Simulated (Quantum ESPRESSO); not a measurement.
## Angle-resolved view of the (001) face of LiPb (slab Li2Pb3)

Wanted: the bands by layer, the work function or ionisation potential, and valence spectra of the (001) face of LiPb (slab Li2Pb3).

Method: DFT, PBEsol, plane waves, ultrasoft GBRV pseudopotentials, scalar-relativistic, in the first sound run; inputs show where later runs differ, in Quantum ESPRESSO 7.5.

**1. The structure**

The cell holds 5 atoms: 3 Pb and 2 Li. Cell: a = 3.542 Å, b = 3.542 Å, c = 21.084 Å, α = 90.0°, β = 90.0°, γ = 90.0°. It derives from LiPb. How the cell was made: not stoichiometric; both faces alike. Regions: L1, 1 atom (1 Pb); L2, 1 atom (1 Li); L3, 1 atom (1 Pb); rest, 2 atoms (1 Li and 1 Pb). Vacuum lies along c.

**2. Relaxing the atoms**

The cut or typed positions aren't at rest, and spectra shift with geometry, so the relaxation comes first. 1 atoms are held to stand for the bulk.

The input, relax.in:

```
&control
  calculation = 'relax'
  prefix = 'pes'
  outdir = './tmp'
  pseudo_dir = './pp'
  tprnfor = .true.
  nstep = 45
  forc_conv_thr = 0.00117
/
&system
  ibrav = 0
  nat = 5
  ntyp = 2
  ecutwfc = 40.0
  ecutrho = 200.0
  occupations = 'smearing'
  nbnd = 32
  smearing = 'fd'
  degauss = 0.00367
/
&electrons
  conv_thr = 3e-08
  mixing_beta = 0.3
  electron_maxstep = 120
  mixing_mode = 'local-TF'
/
&ions
/
ATOMIC_SPECIES
Pb 207.2000 pb_pbesol_v1.uspp.F.UPF
Li 6.9400 li_pbesol_v1.4.uspp.F.UPF
CELL_PARAMETERS angstrom
 3.541842756 0.000000000 0.000000000
 0.000000000 3.541842756 0.000000000
 0.000000000 0.000000000 21.083685513
ATOMIC_POSITIONS crystal
Pb 1.000000000 1.000000000 0.667989736
Li 0.500000000 0.500000000 0.583994868
Pb 1.000000000 1.000000000 0.500000000 0 0 0
Li 0.500000000 0.500000000 0.416005132
Pb 1.000000000 1.000000000 0.332010264
K_POINTS automatic
8 8 1 0 0 0
```

Started as:

```console
$ OMP_NUM_THREADS=1 mpirun -n 4 pw.x -nk 4 -in relax.in > relax.out
```

What it wrote:

```text
Program PWSCF v.7.5 starts

     This program is part of the open-source Quantum ESPRESSO suite
     for quantum simulation of materials; please cite
         "P. Giannozzi et al., J. Phys.:Condens. Matter 21 395502 (2009);
         "P. Giannozzi et al., J. Phys.:Condens. Matter 29 465901 (2017);
         "P. Giannozzi et al., J. Chem. Phys. 152 154105 (2020);
          URL
     in publications or presentations arising from this work. More details at

     Parallel version (MPI & OpenMP), running on       4 processor cores
     Number of MPI processes:                 4
     Threads/MPI process:                     1

     MPI processes distributed on     1 nodes
     24590 MiB available memory on the printing compute node when the environment starts

     Current dimensions of program PWSCF are:
     Max number of different atomic species (ntypx) = 10
     Max number of k-points (npk) =  40000
     Max angular momentum in pseudopotentials (lmaxx) =  4
     Message from routine setup:
     using ibrav=0 with symmetry is DISCOURAGED, use correct ibrav instead

     K-points division:     npool     =       4
     Subspace diagonalization in iterative solution of the eigenvalue problem:
     a serial algorithm will be used

     G-vector sticks info
     --------------------
     sticks:   dense  smooth     PW     G-vecs:    dense   smooth      PW
     Sum         717     577    177                85143    61025   10369

     Using Slab Decomposition

     bravais-lattice index     =            0
     lattice parameter (alat)  =       6.6931  a.u.
     unit-cell volume          =    1784.8498 (a.u.)^3
     number of atoms/cell      =            5
     number of atomic types    =            2
     number of electrons       =        48.00
     number of Kohn-Sham states=           32
     kinetic-energy cutoff     =      40.0000  Ry
     charge density cutoff     =     200.0000  Ry
     scf convergence threshold =      3.0E-08
     mixing beta               =       0.3000
     number of iterations used =            8  local-TF  mixing
     energy convergence thresh.=      1.0E-04
     force convergence thresh. =      1.2E-03
     Exchange-correlation= SLA  PW   PSX  PSC
                           (   1   4  10   8   0   0   0)
     nstep                     =           45

     celldm(1)=   6.693113  celldm(2)=   0.000000  celldm(3)=   0.000000
     celldm(4)=   0.000000  celldm(5)=   0.000000  celldm(6)=   0.000000

     crystal axes: (cart. coord. in units of alat)
               a(1) = (   1.000000   0.000000   0.000000 )
               a(2) = (   0.000000   1.000000   0.000000 )
               a(3) = (   0.000000   0.000000   5.952745 )

     reciprocal axes: (cart. coord. in units 2 pi/alat)
               b(1) = (  1.000000  0.000000  0.000000 )
               b(2) = (  0.000000  1.000000  0.000000 )
               b(3) = (  0.000000  0.000000  0.167990 )

     PseudoPot. # 1 for Pb read from file:
     ./pp/pb_pbesol_v1.uspp.F.UPF
     Pseudo is Ultrasoft + core correction, Zval = 14.0
     Generated by new atomic code, or converted to UPF format
     Using radial grid of  899 points,  6 beta functions with:
                l(1) =   0
                l(2) =   0
                l(3) =   1
                l(4) =   1
                l(5) =   2
                l(6) =   2
     Q(r) pseudized with  6 coefficients,  rinner =    1.000   1.000   1.000
                                                       1.000   1.000

     PseudoPot. # 2 for Li read from file:
     ./pp/li_pbesol_v1.4.uspp.F.UPF
     Pseudo is Ultrasoft, Zval =  3.0
     Generated by new atomic code, or converted to UPF format
     Using radial grid of  751 points,  5 beta functions with:
                l(1) =   0
                l(2) =   0
                l(3) =   0
                l(4) =   1
                l(5) =   1
     Q(r) pseudized with 10 coefficients,  rinner =    1.150   1.150   1.150

     atomic species   valence    mass     pseudopotential
     Pb               14.00   207.20000     Pb( 1.00)
     Li                3.00     6.94000     Li( 1.00)

     16 Sym. Ops., with inversion, found

   Cartesian axes

     site n.     atom                  positions (alat units)
         1        Pb     tau(   1) = (   1.0000000   1.0000000   3.9763723  )
         2        Li     tau(   2) = (   0.5000000   0.5000000   3.4763723  )
         3        Pb     tau(   3) = (   1.0000000   1.0000000   2.9763723  )
         4        Li     tau(   4) = (   0.5000000   0.5000000   2.4763723  )
         5        Pb     tau(   5) = (   1.0000000   1.0000000   1.9763723  )

     number of k points=    15  Fermi-Dirac smearing, width (Ry)=  0.0037
                       cart. coord. in units 2pi/alat
        k(    1) = (   0.0000000   0.0000000   0.0000000), wk =   0.0312500
        k(    2) = (   0.0000000   0.1250000   0.0000000), wk =   0.1250000
        k(    3) = (   0.0000000   0.2500000   0.0000000), wk =   0.1250000
        k(    4) = (   0.0000000   0.3750000   0.0000000), wk =   0.1250000
        k(    5) = (   0.0000000  -0.5000000   0.0000000), wk =   0.0625000
        k(    6) = (   0.1250000   0.1250000   0.0000000), wk =   0.1250000
        k(    7) = (   0.1250000   0.2500000   0.0000000), wk =   0.2500000
        k(    8) = (   0.1250000   0.3750000   0.0000000), wk =   0.2500000
        k(    9) = (   0.1250000  -0.5000000   0.0000000), wk =   0.1250000
        k(   10) = (   0.2500000   0.2500000   0.0000000), wk =   0.1250000
        k(   11) = (   0.2500000   0.3750000   0.0000000), wk =   0.2500000
        k(   12) = (   0.2500000  -0.5000000   0.0000000), wk =   0.1250000
        k(   13) = (   0.3750000   0.3750000   0.0000000), wk =   0.1250000
        k(   14) = (   0.3750000  -0.5000000   0.0000000), wk =   0.1250000
        k(   15) = (  -0.5000000  -0.5000000   0.0000000), wk =   0.0312500

     Dense  grid:    85143 G-vectors     FFT dimensions: (  32,  32, 180)

     Smooth grid:    61025 G-vectors     FFT dimensions: (  27,  27, 162)

     Estimated max dynamical RAM per process >     143.08 MB

     Estimated total dynamical RAM >     509.97 MB

     Check: negative core charge=   -0.000007

     Initial potential from superposition of free atoms

     starting charge      47.0920, renormalised to      48.0000

     negative rho (up, down):  4.801E-02 0.000E+00
     Starting wfcs are   37 randomized atomic wfcs

     total cpu time spent up to now is        2.1 secs

     per-process dynamical memory:    74.3 Mb

     Self-consistent Calculation

     iteration #  1     ecut=    40.00 Ry     beta= 0.30
[...]
Energy error            =      7.7E-04 Ry
     Gradient error          =      3.7E-03 Ry/Bohr

     number of scf cycles    =   8
     number of bfgs steps    =   7

     energy             old  =    -520.4232444706 Ry
     energy             new  =    -520.4240144052 Ry

     CASE: energy            _new < energy            _old

     new trust radius        =       0.0750314842 bohr
     new conv_thr            =       0.0000000010 Ry

ATOMIC_POSITIONS (crystal)
Pb               1.0000000000        1.0000000000        0.6625204735
Li               0.5000000000        0.5000000000        0.5791064914
Pb               1.0000000000        1.0000000000        0.5000000000    0   0   0
Li               0.5000000000        0.5000000000        0.4208935086
Pb               1.0000000000        1.0000000000        0.3374795265

     XML data file
     NEW-OLD atomic charge density approx. for the potential

     Check: negative core charge=   -0.000007

[...]
per-process dynamical memory:    94.2 Mb

     Self-consistent Calculation

[...]
End of self-consistent calculation

[...]
k = 0.0000 0.2500 0.0000 (  7639 PWs)   bands (ev):

[...]
k = 0.0000 0.3750 0.0000 (  7640 PWs)   bands (ev):

[...]
k = 0.0000-0.5000 0.0000 (  7586 PWs)   bands (ev):

[...]
k = 0.1250 0.1250 0.0000 (  7637 PWs)   bands (ev):

[...]
k = 0.1250 0.2500 0.0000 (  7620 PWs)   bands (ev):

[...]
k = 0.1250 0.3750 0.0000 (  7609 PWs)   bands (ev):

[...]
k = 0.1250-0.5000 0.0000 (  7610 PWs)   bands (ev):

[...]
k = 0.2500 0.2500 0.0000 (  7622 PWs)   bands (ev):

[...]
k = 0.2500 0.3750 0.0000 (  7605 PWs)   bands (ev):

[...]
k = 0.2500-0.5000 0.0000 (  7598 PWs)   bands (ev):

[...]
k = 0.3750 0.3750 0.0000 (  7624 PWs)   bands (ev):

[...]
k = 0.3750-0.5000 0.0000 (  7666 PWs)   bands (ev):

   -44.0135 -44.0123 -14.9908 -14.9768 -14.9762 -14.9706 -14.9676 -14.9647
   -14.9625 -14.9520 -14.8828 -14.8767 -14.8642 -14.7446 -14.7416 -14.7224
   -14.6952  -5.8124  -5.1043  -4.3994  -0.9491   0.0969   0.1384   0.8416
     1.1138   1.6881   2.0990   3.9133   4.6842   5.3167   5.8473   5.9632

          k =-0.5000-0.5000 0.0000 (  7692 PWs)   bands (ev):

   -44.0134 -44.0121 -14.9909 -14.9895 -14.9895 -14.9840 -14.9813 -14.9635
   -14.9635 -14.9541 -14.8753 -14.8753 -14.8730 -14.7154 -14.7152 -14.6974
   -14.6837  -5.4401  -4.7678  -4.0689  -0.7200  -0.7200   0.4252   0.4252
     1.2987   1.2987   2.0370   4.1463   4.3212   5.0867   5.1376   5.7396

     the Fermi energy is     1.7533 ev

!    total energy              =    -520.42490835 Ry
[...]
smearing contrib. (-TS)   =      -0.00186231 Ry
     internal energy E=F+TS    =    -520.42304604 Ry

     The total energy is F=E-TS. E is the sum of the following terms:
     one-electron contribution =   -1448.63482168 Ry
     hartree contribution      =     740.17393625 Ry
     xc contribution           =    -195.69594199 Ry
     ewald contribution        =     383.73378138 Ry

     convergence has been achieved in  13 iterations

[...]
Forces acting on atoms (cartesian axes, Ry/au):

     atom    1 type  1   force =     0.00000000    0.00000000   -0.00230065
     atom    2 type  2   force =     0.00000000    0.00000000   -0.00280033
     atom    3 type  1   force =     0.00000000    0.00000000    0.00000000
     atom    4 type  2   force =     0.00000000    0.00000000    0.00280033
     atom    5 type  1   force =     0.00000000    0.00000000    0.00230065

     Total force =     0.005125     Total SCF correction =     0.000107
     Energy error            =      8.9E-04 Ry
     Gradient error          =      2.8E-03 Ry/Bohr

     number of scf cycles    =   9
     number of bfgs steps    =   8

     energy             old  =    -520.4240144052 Ry
     energy             new  =    -520.4249083451 Ry

     CASE: energy            _new < energy            _old

     new trust radius        =       0.1125472263 bohr
     new conv_thr            =       0.0000000007 Ry

ATOMIC_POSITIONS (crystal)
Pb               1.0000000000        1.0000000000        0.6596956625
Li               0.5000000000        0.5000000000        0.5765402002
Pb               1.0000000000        1.0000000000        0.5000000000    0   0   0
Li               0.5000000000        0.5000000000        0.4234597998
Pb               1.0000000000        1.0000000000        0.3403043375

     XML data file
     NEW-OLD atomic charge density approx. for the potential

     Check: negative core charge=   -0.000007

[...]
per-process dynamical memory:    94.2 Mb

     Self-consistent Calculation

[...]
iteration #  4     ecut=    40.00 Ry     beta= 0.30
     Davidson diagonalization with overlap
     ethr =  2.49E-07,  avg # of iterations =  5.4

     negative rho (up, down):  4.890E-02 0.000E+00

     total cpu time spent up to now is      198.2 secs

     total energy              =    -520.42559341 Ry
     estimated scf accuracy    <       0.00002476 Ry

     iteration #  5     ecut=    40.00 Ry     beta= 0.30
     Davidson diagonalization with overlap
     ethr =  5.16E-08,  avg # of iterations =  6.5

     negative rho (up, down):  4.900E-02 0.000E+00

     total cpu time spent up to now is      200.0 secs

     total energy              =    -520.42560067 Ry
     estimated scf accuracy    <       0.00001754 Ry

     iteration #  6     ecut=    40.00 Ry     beta= 0.30
     Davidson diagonalization with overlap
     ethr =  3.65E-08,  avg # of iterations =  2.2

     negative rho (up, down):  4.926E-02 0.000E+00

     total cpu time spent up to now is      201.4 secs

     total energy              =    -520.42560420 Ry
     estimated scf accuracy    <       0.00000976 Ry

     iteration #  7     ecut=    40.00 Ry     beta= 0.30
     Davidson diagonalization with overlap
     ethr =  2.03E-08,  avg # of iterations =  4.3

     negative rho (up, down):  4.946E-02 0.000E+00

     total cpu time spent up to now is      203.1 secs

     total energy              =    -520.42560801 Ry
     estimated scf accuracy    <       0.00000702 Ry

     iteration #  8     ecut=    40.00 Ry     beta= 0.30
     Davidson diagonalization with overlap
     ethr =  1.46E-08,  avg # of iterations =  1.9

     negative rho (up, down):  4.966E-02 0.000E+00

     total cpu time spent up to now is      204.5 secs

     total energy              =    -520.42560914 Ry
     estimated scf accuracy    <       0.00000130 Ry

     iteration #  9     ecut=    40.00 Ry     beta= 0.30
     Davidson diagonalization with overlap
     ethr =  2.71E-09,  avg # of iterations =  7.0

     negative rho (up, down):  4.971E-02 0.000E+00

     total cpu time spent up to now is      206.7 secs

     total energy              =    -520.42560963 Ry
     estimated scf accuracy    <       0.00000144 Ry

     iteration # 10     ecut=    40.00 Ry     beta= 0.30
     Davidson diagonalization with overlap
     ethr =  2.71E-09,  avg # of iterations =  2.5

     negative rho (up, down):  4.980E-02 0.000E+00

     total cpu time spent up to now is      208.2 secs

     total energy              =    -520.42560976 Ry
     estimated scf accuracy    <       0.00000012 Ry

     iteration # 11     ecut=    40.00 Ry     beta= 0.30
     Davidson diagonalization with overlap
     ethr =  2.41E-10,  avg # of iterations =  7.8

     negative rho (up, down):  4.981E-02 0.000E+00

     total cpu time spent up to now is      210.3 secs

     total energy              =    -520.42560983 Ry
     estimated scf accuracy    <       0.00000005 Ry

     iteration # 12     ecut=    40.00 R
```

It took 4 min on 4 MPI ranks of Intel Xeon Platinum 8488C (Sapphire Rapids), shared host; 16 min of CPU time.

Step by step:

```csv
step,energy less that of the first step (eV),largest force (eV/Å)
1,0.0000,0.1540
2,-0.0017,0.1471
3,-0.0036,0.1485
4,-0.0063,0.1461
5,-0.0104,0.1394
6,-0.0161,0.1320
7,-0.0241,0.1176
8,-0.0346,0.0961
9,-0.0467,0.0720
10,-0.0563,0.0207
11,-0.0569,0.0023
```

The atoms that moved most (Å):

```csv
atom,dx,dy,dz,length
Pb1,0.000,0.000,-0.197,0.197
Pb5,0.000,0.000,0.197,0.197
Li2,0.000,0.000,-0.177,0.177
Li4,0.000,0.000,0.177,0.177
```

Final coordinates:

```xyz
5
Lattice="3.5418 0.0000 0.0000 0.0000 3.5418 0.0000 0.0000 0.0000 21.0837" Properties=species:S:1:pos:R:3
Pb    3.5418    3.5418   13.8872
Li    1.7709    1.7709   12.1359
Pb    3.5418    3.5418   10.5418
Li    1.7709    1.7709    8.9478
Pb    3.5418    3.5418    7.1965
```

This step gave:

```yaml
free_energy: -7080.7518 eV
fermi_energy: 1.731 eV
```

The relaxation ends 11 meV an atom lower, with a reported largest force of 0.0023 eV/Å.

[end of part 1 of 6]

[Logs are printed without paths, hosts, clocks, repeated set-up lines and the standing remarks that a program may print on its own settings, such as how far it seeks lower states.]

[Hosts, paths, dates, database ids (printed as entryN), source tags and the programs' standing remarks are cut or masked in the printed files.]

[Maps of the electrostatic potential energy from the unnamed code leave out the sawtooth potential of an applied field or a dipole correction, so their vacuum need not be flat; work functions include it.]
